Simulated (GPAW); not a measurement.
# Angle-resolved view of the (100) face of bcc Li (8-atom slab), part 3 of 3

Aim: the bands that angle-resolved photoemission would see on the (100) face of bcc Li (8-atom slab), and the vacuum level.

GPAW 26.7.0; DFT, PBEsol, PAW datasets of GPAW, plane waves, scalar-relativistic.

So far, work function, upper face (eV): step 2 (relaxation) 2.99.

## (3) Bands by layer (continued)

From the Fermi level. The planar mean, electrostatic potential by z:

```
z (Å)  planar mean, electrostatic potential (eV)
  0.0                                       2.97
  0.5                                       2.97
  1.0                                       2.97
  1.5                                       2.97
  2.0                                       2.97
  2.5                                       2.97
  3.0                                       2.96
  3.5                                       2.93
  4.0                                       2.87
  4.5                                       2.72
  5.0                                       2.34
  5.5                                       1.52
  6.0                                    -0.0932
  6.5                                      -1.65
  7.0                                    -0.0870
  7.5                                      0.725
  8.0                                     -0.601
  8.5                                     -0.969
  9.0                                      0.444
  9.5                                    -0.0317
 10.0                                      -1.32
 10.5                                      0.111
 11.0                                      0.660
 11.5                                     -0.765
 12.0                                     -0.861
 12.5                                      0.610
 13.0                                      0.136
 13.5                                      -1.30
 14.0                                     0.0197
 14.5                                      0.691
 15.0                                     -0.670
 15.5                                     -0.974
 16.0                                      0.447
 16.5                                    -0.0351
 17.0                                      -1.27
 17.5                                      0.179
 18.0                                      0.645
 18.5                                     -0.967
 19.0                                      -1.27
 19.5                                      0.732
 20.0                                       1.95
 20.5                                       2.54
 21.0                                       2.80
 21.5                                       2.90
 22.0                                       2.95
 22.5                                       2.96
 23.0                                       2.97
 23.5                                       2.97
 24.0                                       2.97
 24.5                                       2.97
 25.0                                       2.97
```

The DOS by E, zero at the Fermi level; read off at these points:

```
E (eV)  DOS (states/eV/cell)
 -4.70                     0
 -4.50                     0
 -4.30                     0
 -4.10                     0
 -3.90                     0
 -3.70                 0.002
 -3.50                 0.132
 -3.30                 0.605
 -3.10                 0.952
 -2.90                  1.32
 -2.70                  1.38
 -2.50                  1.78
 -2.30                  1.95
 -2.10                  2.03
 -1.90                  2.00
 -1.70                  2.66
 -1.60                  3.07
 -1.50                  2.82
 -1.30                  2.43
 -1.10                  2.55
 -0.80                  3.83
 -0.70                  3.84
 -0.60                  3.14
 -0.40                  3.22
 -0.20                  3.60
  0.00                  4.44
  0.20                  4.59
  0.40                  5.22
  0.50                  5.76
  0.60                  5.70
  0.80                  3.48
  1.00                  2.59
  1.20                  4.68
  1.30                  5.07
  1.40                  4.13
  1.60                  2.05
  1.80                  1.34
  2.00                  0.97
  2.20                  2.98
  2.40                  6.67
  2.60                  4.82
  2.80                  4.45
```

Electrostatic potential energy averaged over the atom's compensation charge by atom:

```
atom  electrostatic potential energy averaged over the atom's compensation charge (eV)
 Li1                                                                             -24.0
 Li2                                                                             -23.2
 Li3                                                                             -23.2
 Li4                                                                             -23.2
 Li5                                                                             -23.2
 Li6                                                                             -23.2
 Li7                                                                             -23.2
 Li8                                                                             -24.0
```

States with weight above 0.08 nearest the zero at M of the zone, within the window kept, -3.4 to 3.1 eV (levels that the program groups as degenerate share a row):

```
E (eV)  weight, total  weight, top  weight, middle
  0.36           2.00         0.26            1.15
  0.76           2.00         0.61            0.37
  1.51           2.00         0.63            0.70
  2.50           2.00         0.52            0.74
  3.01           2.00         0.57            0.58
```

States with weight above 0.08 nearest the zero at Γ of the zone, within the window kept, -3.4 to 3.1 eV (levels that the program groups as degenerate share a row):

```
E (eV)  weight, total  weight, top  weight, middle
 -3.41           1.00         0.12            0.59
 -3.08           1.00         0.30            0.19
 -2.51           1.00         0.32            0.34
 -1.75           1.00         0.27            0.37
 -0.83           1.00         0.30            0.22
  0.09           1.00         0.36            0.25
  1.02           1.00         0.33            0.23
  2.17           1.00         0.31            0.19
  2.71           1.00         0.14            0.08
```

States with weight above 0.08 nearest the zero at X of the zone, within the window kept, -3.4 to 3.1 eV (levels that the program groups as degenerate share a row):

```
E (eV)  weight, total  weight, top  weight, middle
 -1.07           2.00         0.27            1.19
 -0.77           2.00         0.59            0.42
 -0.27           2.00         0.56            0.82
  0.21           2.00         0.59            0.62
  2.27           2.00         0.88            0.10
```

The largest force component on a free atom is 0.029 eV/Å, so the atoms are at rest for these settings too.

## (4) Summary of results

| Item | Value |
| --- | --- |
| work function | 2.97 eV |
| states held at the top | 2.27 eV at X (44 % on each face) |

The Fermi level of the (100) face of bcc Li (8-atom slab) lies 2.97 eV below the vacuum. 1 level of weight over 0.3 between −3.0 and 3.0 eV at the labelled points keeps to the outer layers (over 36 % in the top region, under 6 % in the middle), as surface states do (in so thin a slab a quantum-well level with a node in the middle can look the same); it lies at 2.27 eV (X), an empty state that only inverse or two-photon photoemission would see. Small or evenly spaced maxima in the DOS and spectra can be ripples of the k-mesh or the slab's few quantum-well levels. The slab's own atoms span 12.3 Å, so bulk bands appear as a few quantum-well levels, and states of the two faces can mix.

Run times and hardware (GPAW, PBEsol, Li, 8 atoms, cutoff 500 eV), all on 4 MPI ranks of Arm Neoverse V1, shared host:

| run | k-mesh | wall time |
| --- | --- | --- |
| relaxation | 8×8×1 | 28 s |
| SCF and bands | 10×10×1 | 39 s |

[Logs are printed without paths, hosts, clocks, repeated set-up lines and the standing remarks that a program may print on its own settings, such as how far it seeks lower states.]

[Hosts, paths, dates, database ids (printed as entryN), source tags and the programs' standing remarks are cut or masked in the printed files.]

[Maps of the electrostatic potential energy from the unnamed code leave out the sawtooth potential of an applied field or a dipole correction, so their vacuum need not be flat; work functions include it.]
